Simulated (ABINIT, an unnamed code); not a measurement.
# K2PtC2 (P-3m1): changed settings of a GW run in ABINIT

A base run on K2PtC2 (P-3m1), then changed inputs.

Method: LDA and many-body steps on it, plane waves, in ABINIT 10.8.3.

### 1. Set-up

The structure is trigonal, space group P-3m1 (No. 164). The conventional cell has a = 5.138 Å, b = 5.138 Å, c = 5.195 Å, α = 90.00°, β = 90.00°, γ = 120.00°. K has 6 C at 3.01 to 3.46 Å and 3 Pt at 3.30 Å nearest. Nearest to Pt lie 4 C at 1.96 to 3.23 Å and 6 K at 3.30 Å. Nearest to C lie 1 C at 1.27 Å and 2 Pt at 1.96 to 3.23 Å and 6 K at 3.01 to 3.46 Å. Farther neighbours are not listed.

The cell and positions are those that the Materials Project relaxed with its own functionals (PBE, PBE+U or r2SCAN), kept fixed. Spin-orbit coupling is left out unless a step names it.

### 2. Screening, 3×3×2 mesh, 100 bands, screening to 114.3 eV

This step: ABINIT 10.8.3; RPA screening on LDA, plane waves, norm-conserving pseudopotentials.

The RPA dielectric matrix is built and inverted for each q.

File run.abi:

```
acell 3*1.0 Angstrom
rprim 
  5.138339320813 -0.000000000003 0.000000000000
  -2.569169660404 4.449932385090 0.000000000000
  0.000000000000 0.000000000000 5.194543300000
ntypat 3
znucl 19 78 6
natom 5
typat 1 1 2 3 3
xred 
  0.333333333333 0.666666666667 0.778237730000
  0.666666666667 0.333333333333 0.221762270000
  0.000000000000 0.000000000000 0.500000000000
  0.000000000000 0.000000000000 0.877886530000
  0.000000000000 0.000000000000 0.122113470000
pp_dirpath "pseudos"
pseudos "K.upf, Pt.upf, C.upf"
ecut 37
ngkpt 3 3 2
nshiftk 1
shiftk 0 0 0
kptopt 1
chksymbreak 0
istwfk *1
occopt 1
irdwfk 1
optdriver 3
nband 100
ecuteps 4.2
inclvkb 2
awtr 1
symchi 1
indata_prefix "in"
outdata_prefix "out"
tmpdata_prefix "tmp"
```

Command:

```bash
OMP_NUM_THREADS=1 mpirun -n 4 abinit run.abi > log
```

Log:

```text
.Version 10.8.3 of ABINIT. v10.8.2 released Aug 2026.

 Symmetries : space group P-3 m 1 (#164); Bravais hP (primitive hexag.)
[... echo of the input left out ...]
== DATASET  1 ==================================================================
-   mpi_nproc: 4, omp_nthreads: 1 (-1 if OMP is not activated)

--- !DatasetInfo
iteration_state: {dtset: 1, }
dimensions: {natom: 5, nkpt: 6, mband: 100, nsppol: 1, nspinor: 1, nspden: 1, mpw: 8625, }
cutoff_energies: {ecut:  37.0, pawecutdg:  -1.0, }
electrons: {nelect:   4.40000000E+01, charge:   0.00000000E+00, occopt:   1.00000000E+00, tsmear:   1.00000000E-02, }

 SCREENING: Calculation of the susceptibility and dielectric matrices

 Based on a program developped by R.W. Godby, V. Olevano, G. Onida, and L. Reining.
 Incorporated in ABINIT by V. Olevano, G.-M. Rignanese, and M. Torrent.
.Using double precision arithmetic ; gwpc =  8

[... cell and pseudopotentials left out ...]
--------------------------------------------------------------------------------

 ==== K-mesh for the wavefunctions ====
 Number of points in the irreducible wedge :     6
[... list of points left out ...]
 Together with 12 symmetry operations and time-reversal symmetry
 yields    18 points in the full Brillouin Zone.

 ==== Q-mesh for the screening function ====
 Number of points in the irreducible wedge :     6
[... list of points left out ...]
 Together with 12 symmetry operations and time-reversal symmetry
 yields    18 points in the full Brillouin Zone.

 setmesh: FFT mesh size selected  =    32x   32x   36
          total number of points  =        36864

 vcoul_init : cutoff-mode = AUXILIARY_FUNCTION
 q-points for optical limit:   1
     1)      0.000010    0.000020    0.000030

- screening: taking advantage of time-reversal symmetry
- Maximum band index for partially occupied states nbvw = 22
- Remaining bands to be divided among processors   nbcw = 78
- Number of bands treated by each node ~19

 Number of electrons calculated from density =   44.0000; Expected =   44.0000
 average of density, n =  0.054895
 r_s =    1.6323
 omega_plasma =   22.6007 [eV]

 calculating chi0 at frequencies [eV] :
  1    0.000000E+00    0.000000E+00
  2    0.000000E+00    2.260070E+01

--------------------------------------------------------------------------------
  q-point number  1        q = ( 0.000000, 0.000000, 0.000000) [r.l.u.]
--------------------------------------------------------------------------------
[... chi0 elements left out ...]
 For q-point:  0.000010 0.000020 0.000030
  dielectric constant =  28.7366
  dielectric constant without local fields =  35.6896

  Average fulfillment of the sum rule on Im[epsilon] for q-point    1 :     51.33  [%]
[... wings left out ...]
  q-point number  2        q = ( 0.333333, 0.000000, 0.000000) [r.l.u.]
--------------------------------------------------------------------------------
[... chi0 elements left out ...]
  Average fulfillment of the sum rule on Im[epsilon] for q-point    2 :     60.94  [%]

 [... 4 further q-points ...]
```

Wall time 41 s (4 MPI ranks of Arm Neoverse V2, shared host); peak memory 1.3 GiB; 2.7 min of CPU time.

Numbers from this step:

| Item | Value |
| --- | --- |
| ε∞ with local fields, on this mesh, along the program's q direction | 28.74 |
| the same without local fields | 35.69 |
| plasma frequency | 22.60 eV |
| plane waves in the screening matrix | 339 |

Local fields lower ε∞ by 19 %. On a Γ-centred mesh this coarse the value itself is usually too large, while a short band sum pulls it down.

### 3. Base

The self-energy is evaluated for the states that the input lists, and the levels follow from it, in one-shot runs by the linearised quasiparticle equation.

This step: G0W0 on LDA, plane waves, norm-conserving pseudopotentials.

run.abi: that of step 2 with these lines changed.

```diff
@@ -26,8 +26,19 @@
 irdwfk 1
-optdriver 3
+optdriver 4
 nband 100
+gwcalctyp 0
+ecutsigx 37
+symsigma 1
+nkptgw 3
+kptgw 
+  0.0000000000 0.0000000000 0.5000000000
+  0.3333333333 0.0000000000 0.5000000000
+  0.0000000000 0.0000000000 0.0000000000
+bdgw 
+  21 24
+  21 24
+  21 24
 ecuteps 4.2
-inclvkb 2
-awtr 1
-symchi 1
+irdscr 1
+ppmodel 1
 indata_prefix "in"
```

Log:

```text
.Version 10.8.3 of ABINIT. v10.8.2 released Aug 2026.

 Symmetries : space group P-3 m 1 (#164); Bravais hP (primitive hexag.)
[... echo of the input left out ...]
== DATASET  1 ==================================================================
-   mpi_nproc: 4, omp_nthreads: 1 (-1 if OMP is not activated)

--- !DatasetInfo
iteration_state: {dtset: 1, }
dimensions: {natom: 5, nkpt: 6, mband: 100, nsppol: 1, nspinor: 1, nspden: 1, mpw: 8625, }
cutoff_energies: {ecut:  37.0, pawecutdg:  -1.0, }
electrons: {nelect:   4.40000000E+01, charge:   0.00000000E+00, occopt:   1.00000000E+00, tsmear:   1.00000000E-02, }

 SIGMA: Calculation of the GW corrections

 Based on a program developped by R.W. Godby, V. Olevano, G. Onida, and L. Reining.
 Incorporated in ABINIT by V. Olevano, G.-M. Rignanese, and M. Torrent.
.Using double precision arithmetic ; gwpc =  8

[... cell and pseudopotentials left out ...]
--------------------------------------------------------------------------------

 ==== K-mesh for the wavefunctions ====
 Number of points in the irreducible wedge :     6
[... list of points left out ...]
 Together with 12 symmetry operations and time-reversal symmetry
 yields    18 points in the full Brillouin Zone.

 ==== Q-mesh for screening function ====
 Number of points in the irreducible wedge :     6
[... list of points left out ...]
 Together with 12 symmetry operations and time-reversal symmetry
 yields    18 points in the full Brillouin Zone.

 vcoul_init : cutoff-mode = AUXILIARY_FUNCTION
 q-points for optical limit:   1
     1)      0.000010    0.000020    0.000030
 setmesh: FFT mesh size selected  =    48x   48x   54
          total number of points  =       124416

 Number of electrons calculated from density =   44.0000; Expected =   44.0000
 average of density, n =  0.054895
 r_s =    1.6323
 omega_plasma =   22.6007 [eV]

 === KS Band Gaps ===
  >>>> For spin  1
   Minimum direct gap =   1.1707 [eV], located at k-point      :   0.3333  0.0000  0.5000
   Fundamental gap    =   1.1416 [eV], Top of valence bands at :   0.0000  0.0000  0.5000
                                       Bottom of conduction at :   0.3333  0.0000  0.5000
 SIGMA fundamental parameters:
 PLASMON POLE MODEL  1
 number of plane-waves for SigmaX                 8589
 number of plane-waves for SigmaC and W            339
 number of plane-waves for wavefunctions          8589
 number of bands                                   100
 number of independent spin polarizations            1
 number of spinorial components                      1
 number of k-points in IBZ                           6
 number of q-points in IBZ                           6
 number of symmetry operations                      12
 number of k-points in BZ                           18
 number of q-points in BZ                           18
 number of frequencies for dSigma/dE                 9
 frequency step for dSigma/dE [eV]                0.25
 number of omega for Sigma on real axis              0
 max omega for Sigma on real axis  [eV]           0.00
 zcut for avoiding poles [eV]                     0.10

 EPSILON^-1 parameters (SCR file):
 dimension of the eps^-1 matrix on file            339
 dimension of the eps^-1 matrix used               339
 number of plane-waves for wavefunctions          8589
 number of bands                                   100
 number of q-points in IBZ                           6
 number of frequencies                               2
 number of real frequencies                          1
 number of imag frequencies                          1

 matrix elements of self-energy operator (all in [eV])

 Perturbative Calculation

--- !SelfEnergy_ee
iteration_state: {dtset: 1, }
kpoint     : [   0.000,    0.000,    0.500, ]
spin       : 1
KS_gap     :    2.019
QP_gap     :    3.091
Delta_QP_KS:    1.072
data: !SigmaeeData |
     Band     E0 <VxcDFT>   SigX SigC(E0)      Z dSigC/dE  Sig(E)    E-E0       E
       21   3.802 -18.380 -21.546   3.379   0.770  -0.299 -18.216   0.163   3.966
       22   3.802 -18.380 -21.546   3.379   0.770  -0.299 -18.216   0.163   3.966
       23   5.821 -11.100  -6.618  -2.936   0.799  -0.252  -9.865   1.236   7.057
       24   5.821 -11.100  -6.618  -2.936   0.799  -0.252  -9.865   1.236   7.057

--- !SelfEnergy_ee
iteration_state: {dtset: 1, }
kpoint     : [   0.333,    0.000,    0.500, ]
spin       : 1
KS_gap     :    1.171
QP_gap     :    1.899
Delta_QP_KS:    0.728
data: !SigmaeeData |
     Band     E0 <VxcDFT>   SigX SigC(E0)      Z dSigC/dE  Sig(E)    E-E0       E
       21   3.751 -18.317 -21.517   3.398   0.771  -0.297 -18.164   0.153   3.904
       22   3.773 -18.261 -21.416   3.359   0.770  -0.298 -18.104   0.157   3.931
[...]
--- !SelfEnergy_ee
iteration_state: {dtset: 1, }
kpoint     : [   0.000,    0.000,    0.000, ]
spin       : 1
KS_gap     :    4.930
QP_gap     :    5.719
Delta_QP_KS:    0.788
data: !SigmaeeData |
     Band     E0 <VxcDFT>   SigX SigC(E0)      Z dSigC/dE  Sig(E)    E-E0       E
[...]
22   2.347 -19.266 -23.897   4.622   0.753  -0.328 -19.273  -0.007   2.341
       23   7.278  -9.570  -5.253  -3.363   0.819  -0.221  -8.789   0.782   8.059
       24   7.775  -7.757  -3.120  -3.566   0.825  -0.213  -6.874   0.883   8.657

== END DATASET(S) ==============================================================
================================================================================

 -outvars: echo values of variables after computation  --------
           etotal      0.0000000000E+00
            nband         100
             nkpt           6
          spgroup         164
 [... the other variables as echoed above ...]

 Calculation completed.
```

The job ended after 15 s (4 MPI ranks; peak memory 1 GiB; 61 s of CPU time).

Numbers from this step:

```
G0W0 gap on the points computed              : 1.863 eV
starting gap on the mesh                     : 1.142 eV
k of the valence top                         : 0, 0, 0.5
k of the conduction bottom                   : 0.3333, 0, 0.5
Z at the valence top                         : 0.77
Z at the conduction bottom                   : 0.806
least direct G0W0 gap on the computed points : 1.898 eV
```

The gap on the mesh goes from 1.14 eV to 1.86 eV, a correction of +0.72 eV.

### 4. Scissors in G

run.abi: that of step 3 with these lines changed.

```diff
@@ -43,2 +43,3 @@
 ppmodel 1
+mbpt_sciss 1.0 eV
 indata_prefix "in"
```

Log:

```text
.Version 10.8.3 of ABINIT. v10.8.2 released Aug 2026.

 Symmetries : space group P-3 m 1 (#164); Bravais hP (primitive hexag.)
[... echo of the input left out ...]
== DATASET  1 ==================================================================
-   mpi_nproc: 4, omp_nthreads: 1 (-1 if OMP is not activated)

--- !DatasetInfo
iteration_state: {dtset: 1, }
dimensions: {natom: 5, nkpt: 6, mband: 100, nsppol: 1, nspinor: 1, nspden: 1, mpw: 8625, }
cutoff_energies: {ecut:  37.0, pawecutdg:  -1.0, }
electrons: {nelect:   4.40000000E+01, charge:   0.00000000E+00, occopt:   1.00000000E+00, tsmear:   1.00000000E-02, }

 SIGMA: Calculation of the GW corrections

 Based on a program developped by R.W. Godby, V. Olevano, G. Onida, and L. Reining.
 Incorporated in ABINIT by V. Olevano, G.-M. Rignanese, and M. Torrent.
.Using double precision arithmetic ; gwpc =  8

[... cell and pseudopotentials left out ...]
--------------------------------------------------------------------------------

 ==== K-mesh for the wavefunctions ====
 Number of points in the irreducible wedge :     6
[... list of points left out ...]
 Together with 12 symmetry operations and time-reversal symmetry
 yields    18 points in the full Brillouin Zone.

 ==== Q-mesh for screening function ====
 Number of points in the irreducible wedge :     6
[... list of points left out ...]
 Together with 12 symmetry operations and time-reversal symmetry
 yields    18 points in the full Brillouin Zone.

 vcoul_init : cutoff-mode = AUXILIARY_FUNCTION
 q-points for optical limit:   1
     1)      0.000010    0.000020    0.000030
 setmesh: FFT mesh size selected  =    48x   48x   54
          total number of points  =       124416

 Number of electrons calculated from density =   44.0000; Expected =   44.0000
[...]
number of plane-waves for wavefunctions          8589
 number of bands                                   100
 number of q-points in IBZ                           6
 number of frequencies                               2
 number of real frequencies                          1
 number of imag frequencies                          1

 matrix elements of self-energy operator (all in [eV])

 Perturbative Calculation

--- !SelfEnergy_ee
iteration_state: {dtset: 1, }
kpoint     : [   0.000,    0.000,    0.500, ]
spin       : 1
KS_gap     :    2.019
QP_gap     :    3.217
Delta_QP_KS:    1.198
data: !SigmaeeData |
     Band     E0 <VxcDFT>   SigX SigC(E0)      Z dSigC/dE  Sig(E)    E-E0       E
       21   3.802 -18.380 -21.546   3.429   0.772  -0.296 -18.177   0.202   4.005
       22   3.802 -18.380 -21.546   3.429   0.772  -0.296 -18.177   0.202   4.005
       23   5.821 -11.100  -6.618  -2.983   0.801  -0.249  -9.700   1.401   7.222
[...]
--- !SelfEnergy_ee
iteration_state: {dtset: 1, }
kpoint     : [   0.333,    0.000,    0.500, ]
spin       : 1
KS_gap     :    1.171
QP_gap     :    2.015
Delta_QP_KS:    0.844
data: !SigmaeeData |
     Band     E0 <VxcDFT>   SigX SigC(E0)      Z dSigC/dE  Sig(E)    E-E0       E
[...]
--- !SelfEnergy_ee
iteration_state: {dtset: 1, }
kpoint     : [   0.000,    0.000,    0.000, ]
spin       : 1
KS_gap     :    4.930
QP_gap     :    5.858
Delta_QP_KS:    0.927
data: !SigmaeeData |
     Band     E0 <VxcDFT>   SigX SigC(E0)      Z dSigC/dE  Sig(E)    E-E0       E
[...]
23   7.278  -9.570  -5.253  -3.386   0.820  -0.219  -8.626   0.944   8.222
       24   7.775  -7.757  -3.120  -3.578   0.825  -0.212  -6.708   1.049   8.823

== END DATASET(S) ==============================================================
================================================================================

 -outvars: echo values of variables after computation  --------
           etotal      0.0000000000E+00
            nband         100
             nkpt           6
          spgroup         164
 [... the other variables as echoed above ...]

 Calculation completed.
```

Run time: 15 s. Hardware: 4 MPI ranks; peak memory 1 GiB; 61 s of CPU time.

This step gave:

* G0W0 gap on the points computed: 1.980 eV
* starting gap on the mesh: 1.142 eV
* k of the valence top: 0, 0, 0.5
* k of the conduction bottom: 0.3333, 0, 0.5
* Z at the valence top: 0.772
* Z at the conduction bottom: 0.809
* least direct G0W0 gap on the computed points: 2.015 eV

[end of part 1 of 2]

[Paths, hosts, dates, memory and timing lines, banners, echoed tables and standing remarks are left out of the program output.]

[Logs are printed without paths, hosts, clocks, repeated set-up lines and the standing remarks that a program may print on its own settings, such as how far it seeks lower states.]

[Runs of the session that timed out or met a known fault of the program may be left out.]

[Hosts, paths, dates, database ids (printed as entryN), source tags and the programs' standing remarks are cut or masked in the printed files.]

[G0W0 gaps are taken among the corrected bands and points alone; a level outside them can change the order at an edge.]

[Where the unnamed code stands beside ABINIT at settings called matched, ABINIT's density can come from a denser mesh and the files from another edition; pairs whose starting gaps differed by over 0.03 eV were left out, so agreement reads better than it is.]
